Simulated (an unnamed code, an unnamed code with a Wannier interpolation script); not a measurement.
# G0W0 band structure of CaSnO3 (R-3)

Aim: the G0W0 bands of CaSnO3 (R-3) along the symmetry lines, with the gap off the mesh.

Calculated with the unnamed code; LDA, Wannier functions and G0W0, plane waves, PAW.

**1. The structure**

The structure is trigonal, space group R-3 (No. 148). Conventional cell: a = 5.487 Å, b = 5.487 Å, c = 15.287 Å, α = 90.00°, β = 90.00°, γ = 120.00°. Ca has 6 O at 2.28 to 2.44 Å nearest. Nearest to Sn lie 6 O at 2.06 to 2.12 Å. O has 2 Sn at 2.06 to 2.12 Å and 2 Ca at 2.28 to 2.44 Å nearest. Farther neighbours and most contacts between anions are not listed.

Geometry: measured cell, ions relaxed with LDA. The runs that relaxed it are not among those shown. The default PAW set here is soft_2. Its files were made with PBE.

**2. LDA bands**

Levels along a band path, at the cheap level, show where the edges lie and whether the meshes to come will hold them.

This step: DFT, LDA, plane waves, PAW.

Contents of input.yaml:

```yaml
crystal:
  lattice:
    - [2.7435189152, 1.5839713842, 5.0955018022]
    - [-2.7435189152, 1.5839713842, 5.0955018022]
    - [0.0, -3.1679427685, 5.0955018022]
  atoms:
    - { symbol: Ca, position: [0.6382321708, 0.6382321708, 0.6382321708] }
    - { symbol: Ca, position: [0.3617678292, 0.3617678292, 0.3617678292] }
    - { symbol: Sn, position: [0.8458427573, 0.8458427573, 0.8458427573] }
    - { symbol: Sn, position: [0.1541572427, 0.1541572427, 0.1541572427] }
    - { symbol: O, position: [0.7909799482, 0.0357120763, 0.4445646786] }
    - { symbol: O, position: [0.0357120763, 0.4445646786, 0.7909799482] }
    - { symbol: O, position: [0.4445646786, 0.7909799482, 0.0357120763] }
    - { symbol: O, position: [0.2090200518, 0.9642879237, 0.5554353214] }
    - { symbol: O, position: [0.9642879237, 0.5554353214, 0.2090200518] }
    - { symbol: O, position: [0.5554353214, 0.2090200518, 0.9642879237] }
kpoints:
  mp_grid: { grid: [4, 4, 4] }
  band_path:
    path:
      - [[0.0, 0.0, 0.0], [-0.5, -0.5, -0.5], [-0.5, -0.23108797, -0.76891203]]
      - [[-0.23108797, 0.23108797, -0.5], [0.0, 0.0, -0.5], [0.0, 0.0, 0.0], [0.0, 0.36554398, -0.36554398]]
      - [[-0.36554398, 0.0, -0.63445602], [-0.5, 0.0, -0.5], [0.0, 0.0, 0.0]]
    npoints: 10
hamiltonian:
  xc: lda
scf:
  occupations: { method: fermi_dirac, width: 0.02 }
  n_extra_bands: 70
output:
  eigenvalues: true
  fatbands: true
  write_density: true
  write_potential: true
  elf: true
  volumetric_format: npy
```

Started as:

```
$ dft run input.yaml --threads 3 --pin off --max-ram 92160MiB --backend cuda --events-out ev --progress --plain --runs-dir out --devices 1 --max-vram 13GiB
```

Numbers of over 12 decimals in the logs are rounded to 6 here.

The log of the run:

```text
scf.n_extra_bands = 70 over 42 filled bands (N_el = 84.0): the run solves 112 bands
GPUs: using 1 of 1 available (devices: 1).
Engine: dft, x86_64-unknown-linux-gnu
Pseudopotentials: kind: paw
Pseudopotential: Ca, paw, valence charge 10, recommended cutoff 420 eV (normal), Ca.paw
Pseudopotential: Sn, paw, valence charge 14, recommended cutoff 420 eV (normal), Sn.paw
Pseudopotential: O, paw, valence charge 6, recommended cutoff 420 eV (normal), O.paw
Functional definition: SPW92
  exchange = slater_x
  correlation = pw_c
device memory: the entry about to start is reckoned to put 5.9 GiB on a device that reports 41.9 GiB free (of which the cap on the GPU budget leaves the run 13.0 GiB)
GPU FFT provider: cuFFT
GPU libraries: cuBLAS 13.8.2, cuFFT 12.4.0, cuSOLVER 12.3.4
Crystal: 10 atoms, lattice volume = 132.860 Å³
Basis set: ecut = 420 eV, 2579 PW (Γ)
Bands: 112, of which v1, the nominal top of the filled ones, is band 42 counted from 1 (41 counted from 0)
Symmetry: 6 space group operations
Space group: R-3 (ITA 148), of the structure as read, at distance tolerance 5.1e-5 Å
k-points: 14 of 64
Non-local potential: Ca, projectors of the file, l = 0: 3, l = 1: 2, l = 2: 2
Non-local potential: Sn, projectors of the file, l = 0: 2, l = 1: 2, l = 2: 2, l = 3: 2
Non-local potential: O, projectors of the file, l = 0: 2, l = 1: 2, l = 2: 1
PAW form: soft (Blöchl's): semilocal exchange-correlation on the pseudo side does not see the compensation charge
PAW frozen core: Ca, regenerated for the run's functional, and the local potential with it (the file was generated under x = pbe(κ = 0.804, μ = 0.219515), c = pbe(β = 0.066725))
PAW frozen core: Sn, regenerated for the run's functional, and the local potential with it (the file was generated under x = pbe(κ = 0.804, μ = 0.219515), c = pbe(β = 0.066725))
PAW frozen core: O, regenerated for the run's functional, and the local potential with it (the file was generated under x = pbe(κ = 0.804, μ = 0.219515), c = pbe(β = 0.066725))
PAW one-centre angular grid: Ca, 110 points (default); XC on 64 Gauss nodes
PAW one-centre angular grid: Sn, 590 points (default); XC on 64 Gauss nodes
PAW one-centre angular grid: O, 110 points (default); XC on 64 Gauss nodes
Initial density: superposition of atomic densities (neutral atoms: chi_scale 0, normalization atom), corrected by the library's trained network
Initial wavefunctions: pseudopotential atomic-orbital guess
GPU buffer pool allocated for 91125 grid points (all kernels)
GPU transforms: local potential and band sums: pruned to the plane-wave sphere, on 45×45×45
Functional: x = slater, c = lda
SCF iter   1: F=—  HF=-18644.394991 eV  |F-HF|=—  |Δ(HF+E_count)|=         —  Δρ=1.65e-2  dr2=3.17e-1  ethr=1.77e-3  ⟨swp⟩=6.0  Hψ=8038  notcnv=0  defer=603
preconditioner: auto → Resta (q_TF=auto, 2.528 Å⁻¹)  ε∞=1.9  [insulator: Δε(μ)=2.959 eV  Ē_g=30.030 eV  σ=0.020 eV  W_gap=1.00  n_scr=34 (ndim 8)  ℏωp=28.8 eV  f_vac=0.045  D(μ)=0.00/eV (n_scr^D=0)  ε∞_Penn≈1.9]
SCF iter   2: F=—  HF=-18644.309830 eV  |F-HF|=—  |Δ(HF+E_count)|=   8.52e-2  Δρ=6.17e-3  dr2=2.37e-2  ethr=3.77e-4  ⟨swp⟩=2.9  Hψ=2182  notcnv=0  defer=893
SCF iter   3: F=—  HF=-18644.302401 eV  |F-HF|=—  |Δ(HF+E_count)|=   7.43e-3  Δρ=2.02e-3  dr2=3.27e-3  ethr=2.82e-5  ⟨swp⟩=2.2  Hψ=1079  notcnv=0  defer=893
SCF iter   4: F=—  HF=-18644.301415 eV  |F-HF|=—  |Δ(HF+E_count)|=   9.86e-4  Δρ=5.58e-4  dr2=2.07e-4  ethr=3.90e-6  ⟨swp⟩=2.6  Hψ=1185  notcnv=0  defer=893
SCF iter   5: F=—  HF=-18644.300988 eV  |F-HF|=—  |Δ(HF+E_count)|=   4.27e-4  Δρ=6.07e-5  dr2=3.95e-6  ethr=2.47e-7  ⟨swp⟩=2.0  Hψ=1263  notcnv=0  defer=893
SCF iter   6: F=—  HF=-18644.301297 eV  |F-HF|=—  |Δ(HF+E_count)|=   3.09e-4  Δρ=1.72e-5  dr2=2.67e-7  ethr=4.70e-9  ⟨swp⟩=2.1  Hψ=1246  notcnv=0  defer=893
SCF iter   7: F=-18644.301297 eV  HF=-18644.301297 eV  |F-HF|=4.80e-10  |Δ(HF+E_count)|=   1.54e-7  Δρ=2.33e-6  dr2=7.17e-9  ethr=1.19e-10  ⟨swp⟩=13.0  Hψ=10466  notcnv=0
SCF 1 converged in 7 iterations: F = -18644.301297 eV  dr2 = 7.17e-9
[...]
device memory: the entry about to start is reckoned to put 4.3 GiB on a device that reports 40.0 GiB free (of which the cap on the GPU budget leaves the run 13.0 GiB)
NSCF: frozen V_eff on 73 k-points
SCF converged after 7 iterations
Free energy (F): -18644.301297 eV
Harris-Foulkes:  -18644.301297 eV  (|F-HF|=4.80e-10)
Internal energy: -18644.301297 eV  (E = F + TS)
E sigma→0 (E₀):  -18644.301297 eV
Fermi energy:    8.811238 eV
--- Per-component energies (eV) ---
  E_band       = -394.928776
  E_kinetic    = 1986.734939
  E_local      = -5187.761381  (includes V_loc(G=0)·N_el)
  E_nonlocal   = 383.503405
  E_hartree    = 2307.489796
  E_xc         = -1461.652487
  E_vxc        = -1096.279710  (∫ρ·V_xc dr)
  E_paw        = -10526.549282  (= ΣΔE_a)
  E_vpaw       = -1096.124144  (= ΣTr[D̂ρ^β])
  E_aug_tail   = 0.014849  (compensation charges beyond the density's cutoff)
  E_ewald      = -6148.078792
  E_core_change = 1.997657  (= ΣΔE_core)
  E_smearing   = -0.000000  (= −TS)
  E_closure    = 0.000000  (closes the sum)
  Σ components = -18644.301297   (vs F -18644.301297, Δ=0.00e0)
--- Band table (eV; the first three rows and the last of 14) ---
  k-point 0: bands = [... 38 lower, 6.9126, 6.9126, 6.9527, 6.9527, 10.3311, 13.5020, 14.0049, 14.3208, ... 66 higher]
  k-point 1: bands = [... 38 lower, 6.8455, 6.9709, 6.9913, 7.1236, 11.2812, 13.2860, 13.7696, 14.0593, ... 66 higher]
  k-point 2: bands = [... 38 lower, 6.9462, 6.9780, 6.9926, 7.1210, 12.3484, 12.8660, 13.8522, 13.9990, ... 66 higher]
  k-point 13: bands = [... 38 lower, 6.9654, 6.9654, 7.1475, 7.1475, 11.6859, 13.2760, 13.8560, 14.5286, ... 66 higher]
```

The job ended after 23 s (1 × NVIDIA H100 80GB HBM3 (shared by 6 runs) with 3 threads of AMD EPYC 7R13 (Zen 3), shared host; peak memory 1 GiB).

The column dr2 measures how far the density is from self-consistency, as an energy; F and HF (Harris–Foulkes) agree once it is small.

Numbers from this step:

- filled bands: 42
- gap: 3.081 eV
- valence top at: k = (-0.300, 0.000, -0.300)
- conduction bottom at: Γ
- least direct gap: 3.378 eV

The gap is indirect, with the least direct gap 0.30 eV higher.

Valence density in the ac plane of the conventional cell at fractional y = 0.000, with atoms of Ca and Sn and O within 0.2 Å of it. It is the smooth field of the valence electrons, not physical close to the nuclei.

Ten steps, logarithmic in the rise over the least value, from '_' (0 e/Å³) to '@' (13 e/Å³), each cell a mean:
```
______..::::::..______________
....::==**##++::..________....
**++--++####++::..____..::==**
@@%%==------::..____....--**@@
##++--....____..::--====--==**
::::....______..--**%%##++--::
......________..::++****==::..
**++::____________..::::::==++
%%##==::::--::..________--**%%
**++----++####++::______..==**
......--**####++::..________..
______..::----::......________
____________..::==++==::..____
::::________..==##%%##==::..::
##**--..____..--++****----++##
%%##==..______....::....::**##
==--::::--::..__________..::==
....--**##**==::________......
----==**####==::______....::--
%%##==------::..__......::++%%
@@##==::..____..::====----**@@
++--::..______::==####**==--==
______________..--++**++::..__
________________........______
```
Columns run along a (5.5 Å), rows up along c (15.3 Å), edges of the conventional cell, whose origin can differ from the input's. Atoms in or near the plane, at fractional coordinates: Ca at (0.00, 0.36), Ca at (0.00, 0.64), Sn at (0.00, 0.15), Sn at (0.00, 0.85), O at (0.31, 0.24), O at (0.39, 0.58), O at (0.69, 0.76), O at (0.61, 0.42).

Electrostatic potential energy in the ac plane of the conventional cell at fractional y = 0.000, with atoms of Ca and Sn and O within 0.2 Å of it. With pseudopotentials it is smooth inside the atoms' cores, unlike the true potential.

Ten even steps from '_' (-38 eV) to '@' (14 eV), each cell a mean:
```
@@@@@@@@@@@@@@@@@@@@@@@@@@@@@@
%%%%@@##----**@@@@@@@@@@@@@@%%
##**##**::::**@@@@@@@@@@%%****
@@@@++%%@@@@@@@@@@@@@@%%**##@@
##****%%@@@@@@@@@@%%######**##
##%%@@@@@@@@@@@@@@==__..**%%%%
%%%%@@@@@@@@@@@@@@##==++%%@@%%
--++##@@@@@@@@@@@@@@@@@@%%**--
____++%%@@@@@@@@@@@@@@@@##::__
::==##%%++::::##@@@@@@@@%%++--
%%%%@@@@++..::**@@@@@@@@@@@@%%
@@@@@@@@@@%%%%@@@@@@@@@@@@@@@@
@@@@@@@@@@@@@@@@%%##%%@@@@@@@@
##%%%%@@@@@@@@%%::__::##@@%%##
..::**%%@@@@@@@@**==++%%%%==..
__..++%%@@@@@@@@@@@@@@@@##--__
++**%%@@@@@@@@@@@@@@@@@@%%##++
%%@@%%==::--%%@@@@@@@@@@@@@@@@
####%%==..--##@@@@@@@@@@@@%%##
@@##**%%%%@@@@@@@@@@@@@@##**%%
@@%%++%%@@@@@@@@@@%%##%%****@@
****##@@@@@@@@@@##::..--%%##**
@@@@@@@@@@@@@@@@%%**==##@@@@@@
@@@@@@@@@@@@@@@@@@@@@@@@@@@@@@
```
Columns run along a (5.5 Å; values clipped at the 3rd and 97th percentile), rows up along c (15.3 Å), edges of the conventional cell, whose origin can differ from the input's. Atoms in or near the plane, at fractional coordinates: Ca at (0.00, 0.36), Ca at (0.00, 0.64), Sn at (0.00, 0.15), Sn at (0.00, 0.85), O at (0.31, 0.24), O at (0.39, 0.58), O at (0.69, 0.76), O at (0.61, 0.42).

**3. Wannier functions (O:2p Sn:5s Sn:5p) on 8×8×8**

Localised functions give a small Hamiltonian that interpolates between mesh points at no cost.

This step: maximally localised Wannier functions, LDA, plane waves, PAW.

input.yaml, the sections that differ from step 2:

```yaml
kpoints:
  mp_grid: { grid: [4, 4, 4] }
scf:
  occupations: { method: fixed }
  n_extra_bands: 70
output:
  wannier:
    kmesh: [8, 8, 8]
    projections:
      - { species: O, l: p, shell: 2 }
      - { species: Sn, l: s, shell: 5 }
      - { species: Sn, l: p, shell: 5 }
    minimise: true
    write_hr: true
    seedname: w
    conv_tol: 1.0e-07
    max_iter: 4000
    disentanglement:
      window: [0.53, 19.71]
      frozen_window: [0.53, 13.33]
      conv_tol: 1.0e-08
# crystal, hamiltonian: as in step 2
```

The log of the run:

```text
[...]
GPUs: using 1 of 1 available (devices: 1).
[...]
GPU FFT provider: cuFFT
GPU libraries: cuBLAS 13.8.2, cuFFT 12.4.0, cuSOLVER 12.3.4
Crystal: 10 atoms, lattice volume = 132.860 Å³
Basis set: ecut = 420 eV, 2579 PW (Γ)
Bands: 112, of which v1, the nominal top of the filled ones, is band 42 counted from 1 (41 counted from 0)
Symmetry: 6 space group operations
[...]
k-points: 14 of 64
[...]
GPU buffer pool allocated for 91125 grid points (all kernels)
[...]
SCF iter   1: F=—  HF=-18644.395016 eV  |F-HF|=—  |Δ(HF+E_count)|=         —  Δρ=1.66e-2  dr2=3.21e-1  ethr=1.77e-3  ⟨swp⟩=4.4  Hψ=5800  notcnv=0  defer=949
[...]
SCF iter   7: F=-18644.301297 eV  HF=-18644.301297 eV  |F-HF|=1.36e-9  |Δ(HF+E_count)|=   9.58e-8  Δρ=2.00e-6  dr2=4.29e-9  ethr=1.19e-10  ⟨swp⟩=14.8  Hψ=12843  notcnv=0
SCF 1 converged in 7 iterations: F = -18644.301297 eV  dr2 = 4.29e-9
[...]
NSCF: frozen V_eff on 14 k-points
the band table was solved once the SCF had ended and its energy, with any forces and stress, was formed, with the checks that follow a solve (5849 applications of the Hamiltonian). They found nothing against the state; the energy, forces and stress were not computed again (output.eigenvalues in the input reference)
[...]
the Wannier pass solved 92 of the 512 points of its mesh, and has the states at the others by symmetry: states obtained by the crystal's operations at points that were solved too leave a residual of 3.38e-13 eV (read by the count's bands and the next), within 1.67e-5 eV
SCF converged after 7 iterations
Free energy (F): -18644.301297 eV
[...]
Internal energy: -18644.301297 eV  (E = F + TS)
E sigma→0 (E₀):  -18644.301297 eV
Fermi energy:    7.228594 eV
[...]
--- Band table (eV; the first three rows and the last of 14) ---
  k-point 0: bands = [... 38 lower, 6.9126, 6.9126, 6.9527, 6.9527, 10.3311, 13.5020, 14.0049, 14.3208, ... 66 higher]
  k-point 1: bands = [... 38 lower, 6.8454, 6.9709, 6.9913, 7.1236, 11.2812, 13.2860, 13.7696, 14.0593, ... 66 higher]
  k-point 2: bands = [... 38 lower, 6.9462, 6.9780, 6.9926, 7.1210, 12.3484, 12.8660, 13.8522, 13.9990, ... 66 higher]
  k-point 13: bands = [... 38 lower, 6.9654, 6.9654, 7.1475, 7.1475, 11.6858, 13.2760, 13.8560, 14.5286, ... 66 higher]
Wannier search: line search 1 of at most 4000: gauge-dependent spread (as the search counts it) 6.8042868 Å², largest recent change 2.8e0 Å² and fall left 2.1e-2 Å² against conv_tol 1.0e-7 Å², 0 stops escaped
```

Run time: 46 s. Hardware: 1 × NVIDIA H100 80GB HBM3 (shared by 6 runs) with 3 threads; peak memory 1.9 GiB; 90 s of CPU time.

This step gave:

```
gauge-invariant spread     : 43.75 Å²
diagonal spread            : 0.06601 Å²
off-diagonal spread        : 3.702 Å²
total spread               : 47.52 Å²
least projectability       : 0.3843
localisation steps         : 18
disentanglement steps      : 365
r.m.s. interpolation error : 4.15e-4 eV
r.m.s. error near the gap  : 4.83e-4 eV
```

Near the gap the model misses directly solved bands by 0.5 meV r.m.s. and by 8 meV at most in the window tested. This tests the starting bands, not the corrections carried with them.

Wannier functions, by row:

| function | x (Å) | y (Å) | z (Å) | spread (Å²) | nearest atom | distance (Å) |
| --- | --- | --- | --- | --- | --- | --- |
| 1 | 2.112 | -0.165 | 6.372 | 1.051 | O5 | 0.131 |
| 2 | 1.946 | -0.103 | 6.436 | 1.03 | O5 | 0.133 |
| 3 | 2.07 | -0.117 | 6.487 | 1.215 | O5 | 0.02 |
| 4 | -1.199 | -1.746 | 6.372 | 1.051 | O6 | 0.131 |
| 5 | -1.136 | -1.734 | 6.487 | 1.215 | O6 | 0.02 |
| 6 | -1.063 | -1.633 | 6.436 | 1.03 | O6 | 0.133 |
| 7 | -0.913 | 1.912 | 6.372 | 1.051 | O7 | 0.131 |
| 8 | -0.934 | 1.851 | 6.487 | 1.215 | O7 | 0.02 |
| 9 | -0.883 | 1.737 | 6.436 | 1.03 | O7 | 0.133 |
| 10 | -2.112 | 0.165 | 8.915 | 1.051 | O8 | 0.131 |
| 11 | -1.946 | 0.103 | 8.85 | 1.03 | O8 | 0.133 |
| 12 | -2.07 | 0.117 | 8.799 | 1.215 | O8 | 0.02 |
| 13 | 1.199 | 1.746 | 8.915 | 1.051 | O9 | 0.131 |
| 14 | 1.136 | 1.734 | 8.799 | 1.215 | O9 | 0.02 |
| 15 | 1.063 | 1.633 | 8.85 | 1.03 | O9 | 0.133 |
| 16 | 0.913 | -1.912 | 8.915 | 1.051 | O10 | 0.131 |
| 17 | 0.934 | -1.851 | 8.799 | 1.215 | O10 | 0.02 |
| 18 | 0.883 | -1.737 | 8.85 | 1.03 | O10 | 0.133 |
| 19 | -0.62 | 0.501 | 12.97 | 3.315 | Sn3 | 0.798 |
| 20 | 0.62 | -0.501 | 2.312 | 3.315 | Sn4 | 0.798 |
| 21 | 0 | 0 | 13.78 | 3.923 | Sn3 | 0.854 |
| 22 | 0.743 | 0.286 | 12.97 | 3.315 | Sn3 | 0.798 |
| 23 | -0.124 | -0.787 | 12.97 | 3.315 | Sn3 | 0.798 |
| 24 | 0 | 0 | 1.503 | 3.923 | Sn4 | 0.854 |
| 25 | -0.743 | -0.286 | 2.312 | 3.315 | Sn4 | 0.798 |
| 26 | 0.124 | 0.787 | 2.312 | 3.315 | Sn4 | 0.798 |

Frozen up to 6.08 eV; above it the model need not follow the bands. Electronic bands along the path, in eV, zero at the valence-band top:

| point | band 39 | band 40 | band 41 | band 42 | band 43 | band 44 | band 45 | band 46 |
| --- | --- | --- | --- | --- | --- | --- | --- | --- |
| Γ | -0.34 | -0.34 | -0.30 | -0.30 | 3.08 | 6.25 | 7.72 | 9.94 |
| halfway | -0.33 | -0.33 | -0.17 | -0.17 | 3.74 | 6.06 | 7.26 | 9.72 |
| T | -0.28 | -0.28 | -0.10 | -0.10 | 4.44 | 6.03 | 6.69 | 9.58 |
| halfway | -0.47 | -0.34 | -0.08 | -0.03 | 4.67 | 5.99 | 7.02 | 8.88 |
| H2 | -0.37 | -0.32 | -0.26 | -0.11 | 5.17 | 5.48 | 7.54 | 8.11 |
| jump to H0 | -0.37 | -0.32 | -0.26 | -0.11 | 5.17 | 5.48 | 7.54 | 8.11 |
| halfway | -0.39 | -0.32 | -0.17 | -0.04 | 5.14 | 5.55 | 7.55 | 8.17 |
| L | -0.30 | -0.27 | -0.26 | -0.13 | 5.10 | 5.62 | 7.69 | 8.12 |
| halfway | -0.40 | -0.28 | -0.26 | -0.13 | 4.03 | 6.04 | 8.16 | 8.64 |
| Γ | -0.34 | -0.34 | -0.30 | -0.30 | 3.08 | 6.25 | 7.72 | 9.94 |
| halfway | -0.38 | -0.30 | -0.14 | -0.07 | 4.32 | 5.99 | 8.16 | 8.42 |
| S0 | -0.36 | -0.26 | -0.22 | -0.14 | 5.24 | 5.39 | 7.53 | 8.00 |
| jump to S2 | -0.36 | -0.26 | -0.22 | -0.14 | 5.24 | 5.39 | 7.53 | 8.00 |
| halfway | -0.45 | -0.37 | -0.21 | -0.19 | 5.04 | 5.51 | 7.54 | 8.24 |
| F | -0.50 | -0.45 | -0.22 | -0.21 | 4.96 | 5.55 | 7.69 | 8.33 |
| halfway | -0.51 | -0.35 | -0.17 | -0.03 | 4.10 | 6.06 | 7.80 | 8.69 |
| Γ | -0.34 | -0.34 | -0.30 | -0.30 | 3.08 | 6.25 | 7.72 | 9.94 |

The same for Kohn-Sham, solved directly:

| point | band 39 | band 40 | band 41 | band 42 | band 43 | band 44 | band 45 | band 46 |
| --- | --- | --- | --- | --- | --- | --- | --- | --- |
| Γ | -0.34 | -0.34 | -0.30 | -0.30 | 3.08 | 6.25 | 6.75 | 7.07 |
| T | -0.28 | -0.28 | -0.10 | -0.10 | 4.44 | 6.03 | 6.61 | 7.28 |
| H2 | -0.37 | -0.32 | -0.26 | -0.11 | 5.18 | 5.48 | 6.41 | 6.70 |
| H0 | -0.37 | -0.32 | -0.26 | -0.11 | 5.18 | 5.48 | 6.41 | 6.70 |
| L | -0.30 | -0.27 | -0.26 | -0.13 | 5.10 | 5.62 | 6.60 | 6.75 |
| Γ | -0.34 | -0.34 | -0.30 | -0.30 | 3.08 | 6.25 | 6.75 | 7.07 |
| S0 | -0.36 | -0.26 | -0.22 | -0.14 | 5.24 | 5.39 | 6.29 | 6.71 |
| S2 | -0.36 | -0.26 | -0.22 | -0.14 | 5.24 | 5.39 | 6.29 | 6.71 |
| F | -0.50 | -0.45 | -0.22 | -0.21 | 4.96 | 5.55 | 6.31 | 6.80 |
| Γ | -0.34 | -0.34 | -0.30 | -0.30 | 3.08 | 6.25 | 6.75 | 7.07 |

[end of part 1 of 2]

[Paths, hosts, dates, memory and timing lines, banners, echoed tables and standing remarks are left out of the program output.]

[Logs are printed without paths, hosts, clocks, repeated set-up lines and the standing remarks that a program may print on its own settings, such as how far it seeks lower states.]

[Runs of the session that timed out or met a known fault of the program may be left out.]

[Hosts, paths, dates, database ids (printed as entryN), source tags and the programs' standing remarks are cut or masked in the printed files.]
